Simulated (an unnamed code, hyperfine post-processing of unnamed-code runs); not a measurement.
## Where the muon stops in Na2MoO4

Wanted: stable muon positions in Na2MoO4, their energies and their couplings to electrons and nuclei. The muon is a hydrogen atom in the runs.

Program: the unnamed code. Level of theory: DFT, PBE, plane-wave PAW, PAW set soft_1, spin-polarised where the cell is neutral, scalar-relativistic. Results are calculated unless marked as measured.

Most raw output is cut from this account.

## 1. Starting point

The cell holds 15 atoms: 2 Mo, 4 Na, 8 O and 1 H. Cell: a = 6.441 Å, b = 6.441 Å, c = 6.441 Å, α = 120.0°, β = 90.0°, γ = 60.0°. It derives from Na2MoO4. Nearest the centre at fractional (0.000, 0.007, -0.004): H15 at 0.00 Å, Na6 at 1.94 Å, Na5 at 1.95 Å, Na3 at 1.97 Å, Na4 at 2.03 Å, O7 at 2.12 Å, O11 at 2.17 Å, O13 at 2.20 Å. The cell carries charge +1.

## 2. Start at (0.000, 0.007, -0.004), cell charge +1

The muon is put into a void, 1.94 Å from the nearest atom. The cell has one electron fewer, as for a bare positive muon.

Input file input.yaml:

```yaml
crystal:
  lattice:
    - [4.55443967, 0.0, 4.55443967]
    - [4.55443967, 4.55443967, 0.0]
    - [-4.55443967, 0.0, 4.55443967]
  atoms:
    - { symbol: Mo, position: [0.75, 0.5, 0.75] }
    - { symbol: Mo, position: [0.5, 0.0, 0.5] }
    - { symbol: Na, position: [0.625, 0.25, 0.125] }
    - { symbol: Na, position: [0.125, 0.75, 0.125] }
    - { symbol: Na, position: [0.125, 0.75, 0.625] }
    - { symbol: Na, position: [0.125, 0.25, 0.125] }
    - { symbol: O, position: [0.86229, 0.27542, 0.86229] }
    - { symbol: O, position: [0.83687, 0.77542, 0.38771] }
    - { symbol: O, position: [0.86229, 0.72458, 0.86229] }
    - { symbol: O, position: [0.38771, 0.22458, 0.83687] }
    - { symbol: O, position: [0.41313, 0.72458, 0.86229] }
    - { symbol: O, position: [0.38771, 0.22458, 0.38771] }
    - { symbol: O, position: [0.86229, 0.27542, 0.41313] }
    - { symbol: O, position: [0.38771, 0.77542, 0.38771] }
    - { symbol: H, position: [0.0, 0.00659, -0.00439] }
total_charge: 1
kpoints:
  mp_grid: { grid: [2, 2, 2] }
scf:
  lower_state_search: "off"
  occupations: { method: fermi_dirac, width: 0.02 }
hamiltonian:
  xc: pbe
  pseudopotentials: { kind: paw, paw: { folder: soft_1 } }
output:
  forces: true
# [... lines on directions and stored grids left out ...]
relax:
  f_tol: 0.03
  max_steps: 35
```

Run with:

```bash
> dft run input.yaml --threads 4 --pin off --max-ram 8192MiB --backend cpu --events-out ev --progress --plain --runs-dir out
```

Wall time 71 s (4 threads of Arm Neoverse N1, shared host); peak memory 0.66 GiB.

Step by step:

```csv
step,energy less that of the first step (eV),largest force component (eV/Å)
1,0.0000,0.7528
2,-0.4188,0.4744
3,-0.7580,1.3565
4,-1.5918,2.5505
5,-3.2373,3.0267
6,-3.9237,1.4766
7,-4.0013,2.4870
8,-4.1400,1.2799
9,-4.2496,1.2866
10,-4.4037,2.0315
11,-4.6633,1.5188
12,-4.8883,1.0256
13,-5.0224,0.8443
14,-5.1013,0.5849
15,-5.1398,0.3538
16,-5.1157,1.4271
17,-5.1568,0.1004
18,-5.1656,0.0482
19,-5.1671,0.0352
20,-5.1673,0.0136
```

Relaxation step 16 was tried and not accepted.

The atoms that moved most (Å):

```csv
atom,dx,dy,dz,length
H15,2.021,0.985,-0.302,2.268
Na6,-0.325,-0.056,0.265,0.423
O10,-0.336,-0.084,-0.157,0.380
O7,0.064,-0.115,0.245,0.278
O11,-0.218,-0.096,0.040,0.242
Na4,-0.223,-0.064,-0.040,0.235
O8,-0.178,-0.040,0.109,0.213
O13,-0.179,-0.012,-0.058,0.188
```

Final coordinates:

```
Mo Na O H
1.0
     4.55444    0.00000    4.55444
     4.55444    4.55444    0.00000
    -4.55444    0.00000    4.55444
Mo Na O H
2 4 8 1
Cartesian
  2.1640 2.2641 6.8022
  -0.1396 -0.1018 4.5663
  3.3284 1.0794 3.3522
  3.1928 3.3518 1.0989
  1.0570 3.2842 3.4782
  0.8132 1.0830 1.4037
  1.3186 1.1395 8.0998
  5.3992 3.4912 5.6861
  3.2205 3.2951 7.7391
  -1.3590 0.9386 5.4201
  1.0359 3.2045 5.8484
  0.9363 0.9417 3.6246
  3.1213 1.2428 5.7508
  3.4948 3.4043 3.4709
  2.0705 1.0153 -0.3220
```

Nearest to the muon at the end: O 1.03 Å, O 1.64 Å, Na 2.14 Å, Mo 2.35 Å, Na 2.61 Å, Mo 2.62 Å. The second moment of the nuclear dipoles gives a zero-field width Δ of 0.136 μs⁻¹.

## 3. Start at (0.000, 0.007, -0.004), neutral cell

The muon is put into a void, 1.94 Å from the nearest atom. The cell keeps the electron, as for muonium.

input.yaml: that of step 2 with these lines changed.

```diff
@@ -20,4 +20,5 @@
     - { symbol: O, position: [0.38771, 0.77542, 0.38771] }
-    - { symbol: H, position: [0.0, 0.00659, -0.00439] }
-total_charge: 1
+    - { symbol: H, position: [0.0, 0.00659, -0.00439], spin: 0.8 }
+magnetization:
+  spin_polarized: true
 kpoints:
```

Elapsed: 23 s, on 4 threads; peak memory 0.7 GiB.

Relaxation path:

```csv
step,energy less that of the first step (eV),largest force component (eV/Å)
1,0.0000,0.3789
2,-0.0774,0.0808
3,-0.0814,0.0157
```

The atoms that moved most (Å):

```csv
atom,dx,dy,dz,length
Na6,0.039,0.039,0.040,0.068
Na5,0.038,-0.038,-0.038,0.066
Na3,-0.036,0.036,-0.036,0.063
Na4,-0.030,-0.030,0.030,0.052
H15,-0.035,-0.021,0.013,0.043
O12,0.007,0.006,-0.005,0.011
O8,0.008,-0.003,0.004,0.009
O10,-0.003,0.007,0.004,0.009
```

Final coordinates:

```xyz
15
Lattice="4.5544 0.0000 4.5544 4.5544 4.5544 0.0000 -4.5544 0.0000 4.5544" Properties=species:S:1:pos:R:3 pbc="T T T"
Mo    2.2793    2.2784    6.8310
Mo    0.0017    0.0010    4.5538
Na    3.3799    1.1748    3.3797
Na    3.3860    3.3858    1.1687
Na    1.1770    3.3775    3.3775
Na    1.1781    1.1781    1.1781
O     1.2528    1.2518    7.8577
O     5.5851    3.5283    5.5812
O     3.3057    3.3046    7.8564
O    -1.0253    1.0298    5.5815
O     1.2538    3.3050    5.8045
O     1.0299    1.0288    3.5262
O     3.3058    1.2529    5.8047
O     3.5289    3.5278    3.5251
H     0.0152    0.0094   -0.0066
```

Nearest to the muon at the end: Na 2.03 Å, Na 2.03 Å, Na 2.03 Å, Na 2.04 Å, O 2.15 Å, O 2.17 Å. The cell's moment is 1.00 μB; no contact coupling was obtained.

## 4. Start at (0.868, 0.286, 0.713), cell charge +1

The muon is put 1.00 Å from its nearest atom, a rough guess at a bonding site. The cell has one electron fewer, as for a bare positive muon.

input.yaml: that of step 3 with these lines changed.

```diff
@@ -20,5 +20,4 @@
     - { symbol: O, position: [0.38771, 0.77542, 0.38771] }
-    - { symbol: H, position: [0.0, 0.00659, -0.00439], spin: 0.8 }
-magnetization:
-  spin_polarized: true
+    - { symbol: H, position: [0.86778, 0.2864, 0.71252] }
+total_charge: 1
 kpoints:
@@ -33,3 +32,2 @@
   forces: true
-# [... lines on directions and stored grids left out ...]
 relax:
```

The job ended after 37 s (4 threads; peak memory 0.63 GiB).

The steps of the relaxation:

```csv
step,energy less that of the first step (eV),largest force component (eV/Å)
1,0.0000,36.8642
2,-6.9240,11.9534
3,-9.0991,5.2974
4,-10.0001,1.5230
5,-10.3743,1.1969
6,-10.5821,0.8677
7,-10.7042,0.5866
8,-10.8030,0.5100
9,-10.8437,0.2777
10,-10.8517,0.4367
11,-10.8554,0.1346
12,-10.8477,0.3511
13,-10.8583,0.0145
```

Relaxation step 12 was tried and not accepted.

The atoms that moved most (Å):

```csv
atom,dx,dy,dz,length
H15,0.186,-0.890,0.781,1.199
O14,-0.202,0.238,-0.043,0.315
Na5,-0.190,-0.178,-0.076,0.271
O7,0.192,-0.156,-0.006,0.247
O13,0.050,0.198,-0.118,0.236
O9,-0.047,0.144,-0.118,0.192
Na3,0.043,0.151,-0.068,0.171
O10,0.091,0.144,-0.001,0.170
```

Final coordinates:

```cif
data_structure
_symmetry_space_group_name_H-M 'P 1'
_symmetry_Int_Tables_number 1
_cell_length_a 6.4410
_cell_length_b 6.4410
_cell_length_c 6.4410
_cell_angle_alpha 120.000
_cell_angle_beta 90.000
_cell_angle_gamma 60.000
_cell_volume 188.94
loop_
_atom_site_label
_atom_site_type_symbol
_atom_site_fract_x
_atom_site_fract_y
_atom_site_fract_z
_atom_site_occupancy
Mo1 Mo 0.72680 0.52527 0.74836 1
Mo2 Mo 0.48847 0.01584 0.50616 1
Na3 Na 0.60569 0.28324 0.12946 1
Na4 Na 0.09435 0.77678 0.14140 1
Na5 Na 0.11537 0.71101 0.61801 1
Na6 Na 0.12880 0.25519 0.12361 1
O7 O 0.89980 0.24126 0.82341 1
O8 O 0.82507 0.77020 0.38102 1
O9 O 0.82835 0.75625 0.87028 1
O10 O 0.38189 0.25609 0.84257 1
O11 O 0.39490 0.73454 0.87308 1
O12 O 0.38878 0.22308 0.37730 1
O13 O 0.83305 0.31897 0.41642 1
O14 O 0.33474 0.82770 0.43129 1
H15 H 0.07173 0.09098 0.68014 1
```

Nearest to the muon at the end: O 1.02 Å, O 1.65 Å, Na 2.14 Å, Mo 2.35 Å, Na 2.60 Å, Mo 2.62 Å. The second moment of the nuclear dipoles gives a zero-field width Δ of 0.136 μs⁻¹.

## 5. Start at (1.072, 0.091, 0.680), neutral cell

The electron is added to the relaxed positive state, to see whether it binds there.

Input file input.yaml:

```yaml
crystal:
  lattice:
    - [4.55443967, 0.0, 4.55443967]
    - [4.55443967, 4.55443967, 0.0]
    - [-4.55443967, 0.0, 4.55443967]
  atoms:
    - { symbol: Mo, position: [0.7267958738, 0.5252740722, 0.7483631298] }
    - { symbol: Mo, position: [0.4884711711, 0.0158360454, 0.5061593734] }
    - { symbol: Na, position: [0.6056896467, 0.2832383365, 0.129464612] }
    - { symbol: Na, position: [0.0943503787, 0.7767771191, 0.1413963107] }
    - { symbol: Na, position: [0.1153716964, 0.7110107531, 0.6180115402] }
    - { symbol: Na, position: [0.1288000604, 0.2551946686, 0.1236093073] }
    - { symbol: O, position: [0.8997970539, 0.2412552537, 0.8234059997] }
    - { symbol: O, position: [0.8250670058, 0.7701998042, 0.3810164208] }
    - { symbol: O, position: [0.8283481218, 0.7562508501, 0.8702814503] }
    - { symbol: O, position: [0.3818920817, 0.2560919452, 0.8425717546] }
    - { symbol: O, position: [0.394901713, 0.7345404731, 0.8730841059] }
    - { symbol: O, position: [0.3887755045, 0.223077811, 0.3772991896] }
    - { symbol: O, position: [0.8330488338, 0.3189749758, 0.4164193255] }
    - { symbol: O, position: [0.3347406405, 0.827698083, 0.4312936051] }
    - { symbol: H, position: [1.071730218, 0.090979809, 0.680143875], spin: 0.8 }
magnetization:
  spin_polarized: true
kpoints:
  mp_grid: { grid: [2, 2, 2] }
scf:
  lower_state_search: "off"
  occupations: { method: fermi_dirac, width: 0.02 }
hamiltonian:
  xc: pbe
  pseudopotentials: { kind: paw, paw: { folder: soft_1 } }
output:
  forces: true
# [... lines on directions and stored grids left out ...]
relax:
  f_tol: 0.03
  max_steps: 35
```

The job ended after 65 s (4 threads; peak memory 0.71 GiB; 4.1 min of CPU time).

Relaxation path:

```csv
step,energy less that of the first step (eV),largest force component (eV/Å)
1,0.0000,1.6129
2,-0.2858,0.7138
3,-0.3688,0.4210
4,-0.3952,0.2546
5,-0.4091,0.1289
6,-0.4109,0.0847
7,-0.4111,0.0943
8,-0.4119,0.0212
9,-0.4119,0.0215
```

The atoms that moved most (Å):

```csv
atom,dx,dy,dz,length
Mo1,-0.027,0.168,0.020,0.171
O11,-0.001,0.089,-0.143,0.169
O13,-0.098,-0.104,0.086,0.167
H15,-0.002,0.001,-0.163,0.163
O14,0.096,-0.114,0.005,0.149
O9,0.026,0.071,0.108,0.132
Na6,-0.085,0.013,-0.052,0.101
Na3,0.022,-0.023,0.082,0.088
```

Final coordinates:

```xyz
15
Lattice="4.5544 0.0000 4.5544 4.5544 4.5544 0.0000 -4.5544 0.0000 4.5544" Properties=species:S:1:pos:R:3 pbc="T T T"
Mo    2.2668    2.5599    6.7383
Mo    0.0076    0.0338    4.5372
Na    3.4813    1.2668    3.4298
Na    3.3612    3.5494    1.0925
Na    0.9491    3.2418    3.3592
Na    1.1004    1.1756    1.0978
O     1.4759    1.1001    7.8337
O     5.5499    3.4987    5.5382
O     3.2798    3.5151    7.8444
O    -0.9524    1.1159    5.5715
O     1.1667    3.4347    5.6316
O     1.0560    0.9960    3.4761
O     3.2522    1.3490    5.7767
O     3.4255    3.6560    3.4941
H     2.1954    0.4154    7.8156
```

Nearest to the muon at the end: O 0.99 Å, O 1.81 Å, Na 2.13 Å, Mo 2.40 Å, O 2.48 Å, Mo 2.72 Å. The cell's moment is 1.00 μB; no contact coupling was obtained.

## 6. The sites together

```csv
start,cell charge,energy above the lowest of this charge (eV),nearest atoms (Å),A_iso (MHz),Δ (μs⁻¹)
1,+1,0.00,"O 1.03, O 1.64",-,0.136
1,0,1.49,"Na 2.03, Na 2.03",-,-
2,+1,0.00,"O 1.02, O 1.65",-,0.136
2,0,0.00,"O 0.99, O 1.81",-,-
```

## 7. Summary of results

```
lowest site found, positive muon : O 1.03, O 1.64 Å; Δ 0.136 μs⁻¹
lowest site found, neutral cell  : O 0.99, O 1.81 Å; no coupling read
```

**Reading.** The positive muon binds to one O at 1.03 Å. In zero field the polarisation of the positive muon would relax on a scale of 1/Δ = 7.4 μs. Two starts end with the same nearest neighbours, probably on sites alike in the crystal; the cell's shape and the force tolerance can still part their energies a little. Only a few starting points were tried, so a lower site may exist. The muon is held at rest: its zero-point motion, several tenths of an eV, can reorder sites and changes contact couplings. A charged cell sits in a uniform background, and the muon's images lie only 6.4 Å apart, which can shift site energies by tenths of an eV. Semilocal functionals tend to spread the electron of a neutral centre too far.

[Logs are printed without paths, hosts, clocks, repeated set-up lines and the standing remarks that a program may print on its own settings, such as how far it seeks lower states.]

[Hosts, paths, dates, database ids (printed as entryN), source tags and the programs' standing remarks are cut or masked in the printed files.]
